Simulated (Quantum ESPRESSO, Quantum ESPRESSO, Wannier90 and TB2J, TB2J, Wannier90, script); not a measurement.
# FeCo: do exchange couplings predict the energies of magnetic orders?

How well do couplings taken about one state of FeCo predict the energy of another order?

Main program and level: Quantum ESPRESSO, Wannier90 and TB2J; PBE, plane waves, collinear spins.

This is a report of a sequence of runs, with most program output left out.

### Step 1. Set-up

The structure is cubic, space group Pm-3m (No. 221). The conventional cell has a = 2.857 Å, b = 2.857 Å, c = 2.857 Å, α = 90.00°, β = 90.00°, γ = 90.00°. Nearest to Fe lie 8 Co at 2.47 Å. Nearest to Co lie 8 Fe at 2.47 Å. Farther neighbours are not listed.

Coordinates:

```cif
data_structure
_symmetry_space_group_name_H-M 'Pm-3m'
_symmetry_Int_Tables_number 221
_cell_length_a 2.8570
_cell_length_b 2.8570
_cell_length_c 2.8570
_cell_angle_alpha 90.000
_cell_angle_beta 90.000
_cell_angle_gamma 90.000
_cell_volume 23.32
loop_
_atom_site_label
_atom_site_type_symbol
_atom_site_symmetry_multiplicity
_atom_site_Wyckoff_symbol
_atom_site_fract_x
_atom_site_fract_y
_atom_site_fract_z
_atom_site_occupancy
Fe1 Fe 1 b 0.50000 0.50000 0.50000 1
Co1 Co 1 a 0.00000 0.00000 0.00000 1
```

The cell is taken from the Crystallography Open Database. 

### Step 2. The magnetic state

Isotropic couplings come from the two spin channels of a collinear state, so this run has no spin–orbit coupling. It also sets the energy scale for the windows.

Starting order: parallel moments.

The input, scf.in:

```
&control
  calculation = 'scf', prefix = 'w', outdir = './tmp', pseudo_dir = './pseudo'
/
&system
  ibrav = 0, nat = 2, ntyp = 2
  ecutwfc = 82
  occupations = 'smearing', smearing = 'fd', degauss = 0.003675
  nbnd = 29
  nspin = 2
  starting_magnetization(1) = 0.262
  starting_magnetization(2) = 0.176
/
&electrons
  conv_thr = 1e-09, mixing_beta = 0.4, mixing_mode = 'plain', electron_maxstep = 100
/
CELL_PARAMETERS angstrom
 2.85700000 0.00000000 0.00000000
 0.00000000 2.85700000 0.00000000
 0.00000000 0.00000000 2.85700000
ATOMIC_SPECIES
 Fe 1.0 Fe.upf
 Co 1.0 Co.upf
ATOMIC_POSITIONS crystal
 Fe 0.50000000 0.50000000 0.50000000
 Co 0.00000000 0.00000000 0.00000000
K_POINTS automatic
 7 7 7 0 0 0
```

Command:

```
> OMP_NUM_THREADS=1 mpirun -n 4 pw.x -nk 4 -in scf.in > scf.out
```

Run time: 6.3 s. Hardware: 4 MPI ranks of Arm Neoverse V2, shared host; 25 s of CPU time.

This step gave:

```yaml
fermi_energy: 18.41 eV
magnetization: 4.56 μB
absolute_magnetization: 4.89 μB
```

Spin moment in the sphere by atom:

| atom | spin moment in the sphere (μB) |
| --- | --- |
| Fe1 | 2.87 |
| Co2 | 1.82 |

The run ends ferromagnetic, in the typed pattern.

### Step 3. States on the Wannier mesh

This interface needs every point of a uniform mesh, without symmetry, and many empty states for the outer window.

The input, nscf.in:

```
&control
  calculation = 'nscf', prefix = 'w', outdir = './tmp', pseudo_dir = './pseudo', verbosity = 'low'
/
&system
  ibrav = 0, nat = 2, ntyp = 2
  ecutwfc = 82
  occupations = 'smearing', smearing = 'fd', degauss = 0.003675
  nbnd = 46
  nspin = 2
  starting_magnetization(1) = 0.262
  starting_magnetization(2) = 0.176
  nosym = .true., noinv = .true.
/
&electrons
  conv_thr = 1e-09, mixing_beta = 0.4, mixing_mode = 'plain', electron_maxstep = 100, diago_full_acc = .true.
/
CELL_PARAMETERS angstrom
 2.85700000 0.00000000 0.00000000
 0.00000000 2.85700000 0.00000000
 0.00000000 0.00000000 2.85700000
ATOMIC_SPECIES
 Fe 1.0 Fe.upf
 Co 1.0 Co.upf
ATOMIC_POSITIONS crystal
 Fe 0.50000000 0.50000000 0.50000000
 Co 0.00000000 0.00000000 0.00000000
K_POINTS crystal
125
 0.0000000000 0.0000000000 0.0000000000 0.00800000
 0.0000000000 0.0000000000 0.2000000000 0.00800000
 0.0000000000 0.0000000000 0.4000000000 0.00800000
 ... (the rest of the uniform mesh)
```

Command:

```
> OMP_NUM_THREADS=1 mpirun -n 4 pw.x -nk 4 -in nscf.in > nscf.out
```

Run time: 35 s. Hardware: 4 MPI ranks.

### Step 4. The interface to Wannier90, spin up

Overlaps and projections are written for Wannier90; the same call with spin_component = 'down' serves the other channel.

The input, pw2wan.in:

```
&inputpp
  outdir = './tmp', prefix = 'w', seedname = 'w_up'
  write_mmn = .true., write_amn = .true., spin_component = 'up'
/
```

Command:

```
> OMP_NUM_THREADS=1 mpirun -n 4 pw2wannier90.x -in pw2wan.in > pw2wannier90_up.out
```

Run time: 12 s. Hardware: 4 MPI ranks; 49 s of CPU time.

### Step 5. Wannier90, spin up

The subspace is chosen for smoothness across the zone with the frozen states kept; with no localisation steps the functions are the projections of the trial orbitals on that subspace.

The input, w_up.win:

```
num_wann = 18
num_bands = 38
exclude_bands = 1-8
dis_win_max = 68.07
dis_froz_max = 21.41
dis_num_iter = 200
dis_conv_tol = 1e-7
dis_mix_ratio = 0.8
num_iter = 0
conv_tol = 1e-6
conv_window = 4
num_print_cycles = 50
guiding_centres = true
write_hr = true
write_xyz = true
begin projections
f=0.500000,0.500000,0.500000:s;p;d
f=0.000000,0.000000,0.000000:s;p;d
end projections
begin unit_cell_cart
ang
 2.85700000 0.00000000 0.00000000
 0.00000000 2.85700000 0.00000000
 0.00000000 0.00000000 2.85700000
end unit_cell_cart
begin atoms_frac
Fe 0.50000000 0.50000000 0.50000000
Co 0.00000000 0.00000000 0.00000000
end atoms_frac
mp_grid = 5 5 5
begin kpoints
 0.0000000000 0.0000000000 0.0000000000
 0.0000000000 0.0000000000 0.2000000000
 0.0000000000 0.0000000000 0.4000000000
 ... (the rest of the uniform mesh)
end kpoints
```

Command:

```
> OMP_NUM_THREADS=1 mpirun -n 4 wannier90.x w_up > wannier90_up.out
```

Read from the output:

| Item | Value |
| --- | --- |
| gauge-invariant spread | 9.689 Å² |
| diagonal spread | 0 Å² |
| off-diagonal spread | 8.042 Å² |
| total spread | 17.73 Å² |

Interpolated by postw90 (geninterp) along a path through the zone, the model misses the run's bands near the Fermi energy by 14 meV r.m.s. (84 meV at most).

### Step 6. Wannier90, spin down

w_dn.win is the same file as w_up.win; the overlaps are those of the other spin channel.

Command:

```
> OMP_NUM_THREADS=1 mpirun -n 4 wannier90.x w_dn > wannier90_dn.out
```

This step gave:

```
gauge-invariant spread : 10.03 Å²
diagonal spread        : 0 Å²
off-diagonal spread    : 8.353 Å²
total spread           : 18.38 Å²
```

Interpolated by postw90 (geninterp) along a path through the zone, the model misses the run's bands near the Fermi energy by 5.1 meV r.m.s. (26 meV at most).

### Step 7. Couplings by TB2J, mesh 9×9×9

TB2J builds Green's functions from the two spin models and rotates the on-site exchange splitting of each magnetic atom.

Command:

```
> OMP_NUM_THREADS=1 wann2J.py --posfile POSCAR --efermi 18.4090 --kmesh 9 9 9 --elements Co Fe --prefix_up w_up --prefix_down w_dn --emin -10.3 --nz 60 --rcut 8 --np 1 --output_path TB2J_results > tb2j.out
```

The first shells (meV; mean, least and largest); the sums below use all pairs:

| pair | distance (Å) | pairs | mean | least | largest |
| --- | --- | --- | --- | --- | --- |
| Co-Fe | 2.474 | 16 | 22.0 | 22.0 | 22.1 |
| Fe-Fe | 2.857 | 6 | 1.30 | 1.30 | 1.30 |
| Co-Co | 2.857 | 6 | 1.46 | 1.46 | 1.46 |
| Fe-Fe | 4.040 | 12 | 1.57 | 1.57 | 1.57 |
| Co-Co | 4.040 | 12 | 0.464 | 0.464 | 0.465 |
| Co-Fe | 4.738 | 48 | 0.660 | 0.637 | 0.682 |
| Fe-Fe | 4.948 | 8 | -2.03 | -2.03 | -2.03 |
| Co-Co | 4.948 | 8 | -0.0338 | -0.0339 | -0.0337 |

### Step 8. Order with parallel moments ++

Each order is converged on its own, with no rigid moments, to test what the couplings predict.

The input, order.in:

```
&control
  calculation = 'scf', prefix = 'w', outdir = './tmp', pseudo_dir = './pseudo'
/
&system
  ibrav = 0, nat = 2, ntyp = 2
  ecutwfc = 82
  occupations = 'smearing', smearing = 'fd', degauss = 0.003675
  nspin = 2
  starting_magnetization(1) = 0.262
  starting_magnetization(2) = 0.176
/
&electrons
  conv_thr = 1e-07, mixing_beta = 0.25, mixing_mode = 'local-TF', electron_maxstep = 100
/
CELL_PARAMETERS angstrom
 2.85700000 0.00000000 0.00000000
 0.00000000 2.85700000 0.00000000
 0.00000000 0.00000000 2.85700000
ATOMIC_SPECIES
 Fe 1.0 Fe.upf
 Co 1.0 Co.upf
ATOMIC_POSITIONS crystal
 Fe 0.50000000 0.50000000 0.50000000
 Co 0.00000000 0.00000000 0.00000000
K_POINTS automatic
 10 10 10 0 0 0
```

Command:

```
> OMP_NUM_THREADS=1 mpirun -n 4 pw.x -nk 4 -in order.in > order.out
```

Elapsed: 8.8 s, on 4 MPI ranks.

The typed signs were kept, and the largest moment is 2.91 μB.

### Step 9. Order antiferro q=(0,1/2,1/2) +−+−

The next order is run with the same settings on a mesh of roughly like spacing.

The input, order.in:

```
&control
  calculation = 'scf', prefix = 'w', outdir = './tmp', pseudo_dir = './pseudo'
/
&system
  ibrav = 0, nat = 4, ntyp = 4
  ecutwfc = 82
  occupations = 'smearing', smearing = 'fd', degauss = 0.003675
  nspin = 2
  starting_magnetization(1) = 0.262
  starting_magnetization(2) = -0.262
  starting_magnetization(3) = 0.176
  starting_magnetization(4) = -0.176
/
&electrons
  conv_thr = 1e-07, mixing_beta = 0.25, mixing_mode = 'local-TF', electron_maxstep = 100
/
CELL_PARAMETERS angstrom
 2.85700000 0.00000000 0.00000000
 0.00000000 5.71400000 0.00000000
 0.00000000 2.85700000 2.85700000
ATOMIC_SPECIES
 Fe1 1.0 Fe.upf
 Fe2 1.0 Fe.upf
 Co1 1.0 Co.upf
 Co2 1.0 Co.upf
ATOMIC_POSITIONS crystal
 Fe1 0.50000000 0.00000000 0.50000000
 Fe2 0.50000000 0.50000000 0.50000000
 Co1 0.00000000 0.00000000 0.00000000
 Co2 0.00000000 0.50000000 0.00000000
K_POINTS automatic
 10 10 10 0 0 0
```

Wall time 6 min (4 MPI ranks); 24 min of CPU time.

The typed signs were kept, and the largest moment is 2.87 μB.

### Step 10. Order antiferro q=(0,0,1/2) +−+−

This run holds the same structure in another cell (b 5.714 → 2.857 Å, c 4.040 → 5.714 Å, α 45.0 → 90.0°).

Changes to order.in since step 9:

```diff
@@ -18,4 +18,4 @@
  2.85700000 0.00000000 0.00000000
- 0.00000000 5.71400000 0.00000000
- 0.00000000 2.85700000 2.85700000
+ 0.00000000 2.85700000 0.00000000
+ 0.00000000 0.00000000 5.71400000
 ATOMIC_SPECIES
@@ -26,7 +26,7 @@
 ATOMIC_POSITIONS crystal
- Fe1 0.50000000 0.00000000 0.50000000
- Fe2 0.50000000 0.50000000 0.50000000
+ Fe1 0.50000000 0.50000000 0.25000000
+ Fe2 0.50000000 0.50000000 0.75000000
  Co1 0.00000000 0.00000000 0.00000000
- Co2 0.00000000 0.50000000 0.00000000
+ Co2 0.00000000 0.00000000 0.50000000
 K_POINTS automatic
- 10 10 10 0 0 0
+ 10 10 5 0 0 0
```

Elapsed: 68 s, on 4 MPI ranks; 4.5 min of CPU time.

The typed signs were kept, and the largest moment is 2.93 μB.

### Step 11. Prediction against energy

With E = −Σ J e·e over ordered pairs, the couplings give each order's energy by summing J times the product of the signs. Wavevectors q are fractions of the reciprocal vectors of the primitive cell. Both columns are counted from the first order, in meV a magnetic atom.

| order | largest moment (μB) | self-consistent | from the couplings |
| --- | --- | --- | --- |
| ferro ++ | 2.91 | 0.0 | 0.0 |
| antiferro q=(0,1/2,1/2) +−+− | 2.87 | 308.8 | 210.0 |
| antiferro q=(0,0,1/2) +−+− | 2.93 | 250.3 | 186.0 |

### Step 12. Results

```yaml
energy_of_antiferro_q_0_1_over_2_1_over_2_above_the_first_order: 308.8 meV self-consistent, 210.0 meV from the couplings
energy_of_antiferro_q_0_0_1_over_2_above_the_first_order: 250.3 meV self-consistent, 186.0 meV from the couplings
```

What this shows: For antiferro q=(0,1/2,1/2) +−+− the couplings predict 210.0 meV and the self-consistent runs give 308.8 meV, a ratio of 0.68. For antiferro q=(0,0,1/2) +−+− the couplings predict 186.0 meV and the self-consistent runs give 250.3 meV, a ratio of 0.74. Of the orders run, ferro ++ lies lowest. The couplings were taken on one mesh alone. The couplings reach to 7.4 Å, describe small rotations about one state, and rest on the on-site splitting alone; TB2J also has known faults with misplaced Wannier centres. Other orders than these were not tried.

[Logs and program files are shortened in this print: banners, set-up blocks, solver, clock and traceback lines can be left out without a mark of their own.]

[Logs are printed without paths, hosts, clocks, repeated set-up lines and the standing remarks that a program may print on its own settings, such as how far it seeks lower states.]

[Hosts, paths, dates, database ids (printed as entryN), source tags and the programs' standing remarks are cut or masked in the printed files.]

[Where a cell is said to come from a database of computed structures, the database is the Materials Project.]

[Lattice constants of own cells that a recipe calls measured were typed without a cited source.]

[This study's Quantum ESPRESSO runs used version 7.5.]
